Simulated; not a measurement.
# H_S (+1) in a 64-atom cell of CaS (Fm-3m), part 2 of 2

One charge state (+1) of a hydrogen on a lattice site in CaS (Fm-3m), run in a cell of 64 host atoms with 1 S taken out and 1 H put in.

Plane-wave PAW DFT, PBE; relaxation and single points of a defect supercell at fixed charge in a uniform background.

So far: Set-up; Relaxation, PBE.

## Step 3: Single point on the relaxed structure

Level of this step: plane-wave PAW DFT, PBE; single point of a charged defect supercell on the structure relaxed with PBE.

The relaxed structure is kept and the sampling changed to a 2×2×2 shifted mesh. This run also reports how far each state near the gap is spread.

The sampling is now a 2×2×2 shifted mesh.

The input, qp1.point/input.yaml:

```yaml
crystal:
  checkpoint: "../qp1.relax_smeared.run"
  host: checkpoint
total_charge: 1
basis:
  ecutwfc: 420
  xc_grid: 2
hamiltonian:
  xc: pbe
kpoints:
  mp_grid: { grid: [2, 2, 2], shift: [0.5, 0.5, 0.5] }
scf:
  occupations: { method: fermi_dirac, width: 0.01 }
  max_iter: 60
output:
  forces: true
  eigenvalues: true
  charged_corrections:
    epsilon: 4.99
    static_epsilon: 12.18
    defect_position: [0.25, 0.5, 0.5]
  eigenstates: { localisation: true }
  populations: true
  band_densities: [{ bands: [v1, v1] }, { bands: [c1, c1] }]
  write_density: true
  write_potential: true
  volumetric_format: npy
  elf: true
checkpoint:
  read: "../qp1.relax_smeared.run"
  write: "../qp1.point.run"
  compress: false
  write_wavefunctions: false
  write_every: 100000
```

On the command line:

```sh
$ dft run input.yaml --threads 4 --pin off --max-ram 7536MiB --backend cpu --events-out ev --progress --plain --runs-dir out
```

Numbers of over 12 decimals in the logs are rounded to 6 here.

Output:

```text
[...]
Warning: the atoms were moved onto the symmetric positions of the space group found under crystal.symmetry.tolerance 1.0e-5 (fractional; [...]
Warning: checkpoint.read: the run can stay near the saved state's solution: 51 site(s) moved relative to the saved geometry (max |Δs| = 3.211e-6 fractional); [...]
crystal.checkpoint: the structure is that of <dir>, a `relax` run, at its step 6: its result, under pbe at a charge of 1 e; 64 atoms read, 0 with a starting moment; crystal.structure_sha256 for this input is
[...]
Crystal: 64 atoms, lattice volume = 1490.795 Å³
Basis set: ecut = 420 eV, 29039 PW (Γ), exchange–correlation on 160×160×160 points (8 copies of the dense FFT grid, shifted against one another)
Bands: 317, of which v1, the nominal top of the filled ones, is band 253 counted from 1 (252 counted from 0)
Symmetry: 2 space group operations
[...]
k-points: 3 of 8 (time reversal used)
[...]
iter 1 solved again at ethr=8.03e-6 eV; its pass at ethr=3.10e-3 eV (dr2=4.06e-2 eV) is discarded
[...]
SCF iter   6: F=-86262.357640 eV  HF=-86262.357640 eV  |F-HF|=2.04e-8  |Δ(HF+E_count)|=   1.03e-6  Δρ=1.51e-6  dr2=4.57e-8  ethr=1.98e-11  ⟨swp⟩=28.0  Hψ=8866  notcnv=0
SCF 1 converged in 6 iterations: F = -86262.357640 eV  dr2 = 4.57e-8
[...]
SCF converged after 6 iterations
Free energy (F): -86262.357640 eV
[...]
Internal energy: -86262.357640 eV  (E = F + TS)
E sigma→0 (E₀):  -86262.357640 eV
Fermi energy:    7.048472 eV
[...]
--- Forces (eV/Å), atoms counted from 1 ---
  atom   1  Ca     0.00696962     0.00010103    -0.00029387
  atom   2  Ca     0.00517611     0.00560643     0.00513722
  [... 9 atoms left out ...]
  atom  12  Ca     0.00001177     0.05128937    -0.00015084
  [... 6 atoms left out ...]
  atom  19  Ca    -0.00093026     0.00093026     0.05250935
  [... 5 atoms left out ...]
  atom  25  Ca     0.05252774     0.00091138    -0.00119841
  [... 1 atom left out ...]
  atom  27  Ca     0.00005463    -0.00005463    -0.05139803
  atom  28  Ca    -0.00091138    -0.05252774    -0.00119841
  atom  29  S     -0.01751659    -0.00037235     0.01764549
  atom  30  S     -0.01759537     0.01759537     0.00070175
  atom  31  H      0.00038013    -0.00038013     0.00051733
  atom  32  S      0.00037235     0.01751659     0.01764549
  [... 24 atoms left out ...]
  atom  57  Ca    -0.05128937    -0.00001177    -0.00015084
  [... 7 atoms left out ...]
  max |Σ_I F_I| component: 6.64e-5 eV/Å
--- Charged-cell corrections in eV (Makov–Payne, q = +1.000 e, ε = 4.990 of the electrons, 12.180 with the ions) ---
[...]
E_corr1          = +0.358361  (monopole, q²α_M/2εL)
  F Makov-Payne    = n/a  (the rows are of the electrons' constant alone; dft place-levels tells what screens the charge)
[...]
--- Band table (eV) ---
[...]
[... further k-points left out ...]
--- Löwdin populations: 64 sites ---
  site symbol       q [e]
     0     Ca      8.4334
     1     Ca      8.4339
  [... 9 atoms left out ...]
    11     Ca      8.4392
  [... 6 atoms left out ...]
    18     Ca      8.4392
  [... 5 atoms left out ...]
    24     Ca      8.4392
  [... 1 atom left out ...]
    26     Ca      8.4392
    27     Ca      8.4392
    28      S      7.2876
    29      S      7.2876
    30      H      1.6210
    31      S      7.2876
  [... 24 atoms left out ...]
    56     Ca      8.4392
  [... 7 atoms left out ...]
  spilling = 0.016964 (of n_electrons = 506.000000)
--- Band densities, each state counted as filled ---
  window                                       electrons  max residual (eV)  cut levels
  bands: [v1, v1]                               2.000000             3.5e-9           3
  bands: [c1, c1]                               2.000000             4.1e-4           0
```

Elapsed: 3.6 min, on 4 threads of Arm Neoverse N1, shared host; peak memory 5.7 GiB; 14 min of CPU time.

The column dr2 measures how far the density is from self-consistency, as an energy; F and HF (Harris–Foulkes) agree once it is small.

Under PBE at a 2×2×2 shifted mesh the largest force component on this structure is 0.05 eV/Å.

States next to the filling edge at the first k-point, on the run's own zero (eigenstates.tsv). The participation number counts the atoms that a state is spread over, of 64; bands count from 0.

| spin | band | energy (eV) | occupation | participation | largest share on | share |
| --- | --- | --- | --- | --- | --- | --- |
| both | 247 | 5.182 | 2.00 | 30.8 | S55 | 0.06 |
| both | 248 | 5.247 | 2.00 | 32.9 | S6 | 0.06 |
| both | 249 | 5.247 | 2.00 | 32.9 | S5 | 0.06 |
| both | 250 | 5.296 | 2.00 | 35.0 | S13 | 0.04 |
| both | 251 | 5.527 | 2.00 | 35.2 | S39 | 0.04 |
| both | 252 | 5.527 | 2.00 | 35.2 | S39 | 0.04 |
| both | 253 | 8.563 | 0.00 | 56.3 | Ca12 | 0.03 |
| both | 254 | 8.616 | 0.00 | 58.8 | Ca11 | 0.02 |
| both | 255 | 8.616 | 0.00 | 58.8 | Ca59 | 0.02 |
| both | 256 | 8.935 | 0.00 | 56.9 | Ca36 | 0.03 |
| both | 257 | 8.941 | 0.00 | 58.1 | Ca12 | 0.02 |

Under PBE at the first k-point of a 2×2×2 shifted mesh, the highest filled state is spread over 35 of 64 atoms, and the lowest empty one, 3.04 eV above it, is spread over 56 of 64 atoms.

Valence electrons by atom (Löwdin), nearest atoms first, with the excess over far atoms of the same element, which can also hold differences between inequivalent host sites (the log counts sites from 0):

| atom | distance from the centre (Å) | electrons | excess |
| --- | --- | --- | --- |
| H31 | 0.01 | 1.621 | - |
| Ca28 | 2.92 | 8.439 | 0.006 |
| Ca25 | 2.92 | 8.439 | 0.006 |
| Ca27 | 2.92 | 8.439 | 0.006 |
| Ca19 | 2.92 | 8.439 | 0.006 |
| Ca57 | 2.93 | 8.439 | 0.006 |
| Ca12 | 2.93 | 8.439 | 0.006 |
| S30 | 3.99 | 7.288 | 0.001 |

Smooth density of the highest filled band in the ac plane at fractional y = 0.500, through the centre, with atoms of Ca and S and H within 0.45 Å of it.

Values in units of 1e-3 Å⁻³, 13 rows by 16 columns, each cell a mean:
```
0.4 0.3 1.8 3.8 3.1 2.7 0.5 0.3 0.4 0.3 1.8 5.3 5.3 2.9 0.5 0.3
1.0 0.4 0.2 0.6 0.6 0.3 0.2 0.9 0.8 0.2 0.3 1.1 1.4 0.5 0.1 0.6
4.5 2.5 0.3 0.3 0.4 0.2 1.5 4.6 3.5 1.5 0.2 0.3 0.5 0.2 0.9 3.1
3.2 2.8 0.5 0.3 0.3 0.3 1.9 3.8 4.1 2.9 0.5 0.4 0.5 0.3 1.8 4.8
1.9 0.9 0.3 0.1 0.1 0.2 0.6 1.7 2.0 0.7 0.2 0.6 0.8 0.2 0.4 1.7
0.3 0.2 0.1 0.0 0.0 0.1 0.2 0.2 0.4 0.1 0.7 3.9 5.0 1.3 0.2 0.3
0.3 0.1 0.1 0.0 0.0 0.0 0.1 0.2 0.5 0.3 1.0 3.1 3.0 1.6 0.4 0.5
0.4 0.2 0.1 0.1 0.0 0.1 0.2 0.4 0.4 0.1 0.5 3.1 4.0 1.0 0.1 0.3
2.8 1.2 0.3 0.1 0.1 0.2 0.9 2.4 3.1 1.2 0.2 0.4 0.5 0.2 0.7 2.7
3.0 3.2 0.6 0.3 0.4 0.4 2.1 4.1 3.6 2.9 0.5 0.4 0.5 0.4 1.8 4.6
4.1 1.9 0.2 0.3 0.4 0.2 1.2 3.9 3.2 1.0 0.2 0.3 0.4 0.1 0.6 2.5
0.6 0.2 0.3 0.9 1.0 0.5 0.2 0.5 0.5 0.1 0.5 1.9 2.2 0.8 0.1 0.3
0.4 0.4 2.3 4.6 3.4 3.6 0.6 0.4 0.5 0.4 2.2 5.4 4.8 3.5 0.6 0.4
```
Columns run along a (11.4 Å), rows up along c (11.4 Å). Atoms in or near the plane, at fractional coordinates: Ca at (0.00, 0.00), Ca at (0.25, 0.24), S at (0.00, 0.25), S at (0.25, 0.00), Ca at (0.99, 0.50), Ca at (0.25, 0.76), S at (0.00, 0.75), H at (0.25, 0.50), Ca at (0.50, 0.00), Ca at (0.75, 0.25), S at (0.50, 0.25), S at (0.75, 0.00), Ca at (0.51, 0.50), Ca at (0.75, 0.75) and more.

Smooth density of the lowest empty band in the ac plane at fractional y = 0.500, through the centre, with atoms of Ca and S and H within 0.45 Å of it.

Values in units of 1e-3 Å⁻³, 13 rows by 16 columns, each cell a mean:
```
4.4 2.2 0.9 1.2 1.1 1.0 1.4 4.6 4.1 2.4 1.2 1.4 1.2 1.2 1.7 4.4
0.5 1.6 1.8 1.4 1.1 1.8 1.7 0.9 0.8 2.1 2.1 1.1 0.7 1.9 2.2 1.3
0.5 1.1 1.5 5.5 6.4 2.2 1.1 0.7 0.9 1.4 1.8 4.3 4.1 2.4 1.4 1.3
0.4 0.4 1.0 5.4 6.1 1.8 0.5 0.5 0.6 0.5 0.9 4.9 5.3 1.7 0.5 0.6
0.4 1.5 2.2 2.3 2.0 2.4 1.7 0.6 0.6 1.5 1.8 1.3 0.9 1.9 1.6 1.0
3.3 2.7 1.9 1.2 1.1 1.8 2.4 3.6 3.0 2.8 1.4 1.0 0.8 1.4 2.1 3.5
6.8 2.3 1.5 0.7 0.6 1.3 1.9 5.5 7.9 3.2 0.9 1.1 0.9 1.0 1.8 7.4
1.9 2.5 2.1 1.5 1.3 1.9 2.4 2.4 1.7 2.4 1.5 0.9 0.7 1.4 2.1 2.2
0.4 1.2 2.1 2.8 2.4 2.5 1.5 0.6 0.7 1.4 1.8 2.1 1.5 2.1 1.5 1.0
0.5 0.4 0.7 5.7 7.0 1.5 0.4 0.5 0.5 0.4 0.7 5.0 5.7 1.4 0.4 0.6
0.4 1.2 1.8 4.7 5.1 2.4 1.3 0.7 0.9 1.7 2.1 3.6 3.1 2.7 1.7 1.4
0.8 1.8 1.7 1.2 1.0 1.6 1.8 1.3 1.0 2.3 1.9 1.1 0.7 1.8 2.2 1.6
5.1 1.7 0.7 1.0 0.9 0.8 1.0 4.8 4.8 1.9 0.9 1.3 1.1 1.0 1.2 4.6
```
Columns run along a (11.4 Å), rows up along c (11.4 Å). Atoms in or near the plane, at fractional coordinates: Ca at (0.00, 0.00), Ca at (0.25, 0.24), S at (0.00, 0.25), S at (0.25, 0.00), Ca at (0.99, 0.50), Ca at (0.25, 0.76), S at (0.00, 0.75), H at (0.25, 0.50), Ca at (0.50, 0.00), Ca at (0.75, 0.25), S at (0.50, 0.25), S at (0.75, 0.00), Ca at (0.51, 0.50), Ca at (0.75, 0.75) and more.

ELF in the ac plane at fractional y = 0.500, through the centre, with atoms of Ca and S and H within 0.45 Å of it. It is the smooth field of the valence electrons, not physical close to the nuclei.

Values in units of 1e-1, 13 rows by 16 columns, each cell a mean:
```
 7.4  2.6  6.0  7.5  6.7  7.6  1.9  6.6  7.5  2.7  5.9  7.5  6.7  7.6  2.0  6.8
 3.8  2.4  1.8  3.7  4.0  2.5  1.8  3.6  3.8  2.1  1.9  3.8  4.0  2.6  1.6  3.4
 6.9  7.6  2.0  7.0  7.6  2.8  6.0  7.6  7.1  7.3  1.7  6.7  7.4  2.5  5.6  7.8
 4.8  8.0  2.5  7.7  8.2  3.3  6.7  6.3  5.2  7.8  2.3  7.8  8.2  3.5  6.2  6.8
 6.2  5.3  1.1  1.6  2.2  0.7  4.2  6.2  6.0  4.1  1.1  2.7  3.2  1.3  3.0  5.8
 5.3  1.5  2.8  8.4  8.8  4.9  0.7  4.5  5.7  1.9  5.0  8.0  7.9  6.8  1.4  5.0
 8.3  3.9  4.8 10.0 10.0  7.5  2.0  8.2  8.2  4.5  6.2  6.0  4.0  7.9  3.0  8.2
 3.9  1.2  2.0  6.5  6.9  3.5  0.8  3.2  4.2  1.3  4.1  7.4  7.6  5.7  1.1  3.5
 7.6  6.6  1.4  2.8  3.6  0.9  5.4  7.6  7.5  5.6  1.0  3.1  3.8  1.0  4.1  7.3
 3.8  8.0  2.7  8.1  8.3  3.8  6.7  5.7  4.3  7.9  2.6  8.2  8.3  4.0  6.3  6.3
 7.9  7.0  1.5  5.5  6.2  1.9  5.3  8.0  7.9  6.7  1.3  5.1  5.9  1.7  4.9  8.0
 3.2  1.3  2.8  5.3  5.5  3.9  1.2  2.7  3.1  1.2  2.9  5.5  5.7  4.0  1.1  2.6
 8.1  3.3  6.3  6.7  5.3  7.9  2.3  7.7  8.1  3.5  6.2  6.7  5.3  7.9  2.4  7.7
```
Columns run along a (11.4 Å), rows up along c (11.4 Å). Atoms in or near the plane, at fractional coordinates: Ca at (0.00, 0.00), Ca at (0.25, 0.24), S at (0.00, 0.25), S at (0.25, 0.00), Ca at (0.99, 0.50), Ca at (0.25, 0.76), S at (0.00, 0.75), H at (0.25, 0.50), Ca at (0.50, 0.00), Ca at (0.75, 0.25), S at (0.50, 0.25), S at (0.75, 0.00), Ca at (0.51, 0.50), Ca at (0.75, 0.75) and more.

From the caveats of place-levels on the PBE run of this state at a 2×2×2 shifted mesh, each cut to its opening words:

- charge +1: it parts from the run at its places by a charge that spreads by about 4 Å along one vector (2 Å or more is wide), by its potential at epsilon 4.99, taken for [...]

## Step 4: What came out

```
charge                                                                 : +1
total moment                                                           : none, the run has no spin polarisation
energy gained in the first finished relaxation of this state as set up : 0.60 eV, from the randomly displaced start
largest displacement from the ideal sites                              : 0.07 Å
neighbours of H31                                                      : Ca 2.92, Ca 2.92, Ca 2.92, Ca 2.92, Ca 2.92, Ca 2.92 Å
move of H31 off its site                                               : 0.00 Å
highest filled state at the first k-point                              : spread over 35 of 64 atoms
lowest empty state at the first k-point                                : 3.04 eV above it, spread over 56 of 64 atoms
```

What this shows: At charge +1 the cell relaxes by 0.60 eV from its start (a figure that depends in part on that start) in its first finished relaxation; after the last one (PBE) atoms stand up to 0.07 Å from the ideal sites; at the first k-point the highest filled state is spread over 35 of 64 atoms and the lowest empty one lies 3.04 eV above it. place-levels (PBE) holds charge +1 at 0 μB. The energy fell by 0.599 eV from the randomly displaced start; against the sites as typed, Ca27 ends farthest off, by 0.07 Å, once the mean shift is taken out. Against a neutral run at the same places, place-levels reads the difference in charge as wide (3.99 Å where it is widest against the cell, wide from 1.98 Å); the carrier so read can be that of either run. Keep in mind: PBE makes the gap too small and tends to spread out bound carriers.

[Logs are printed without paths, hosts, clocks, repeated set-up lines and the standing remarks that a program may print on its own settings, such as how far it seeks lower states.]

[Hosts, paths, dates, database ids (printed as entryN), source tags and the programs' standing remarks are cut or masked in the printed files.]

[A defect's name tells the site on which it was built; relaxed atoms can leave that site.]

[For some hosts the program warned that the k-mesh of the response run may be too coarse for force constants and the static dielectric constant; such warnings are not shown here.]
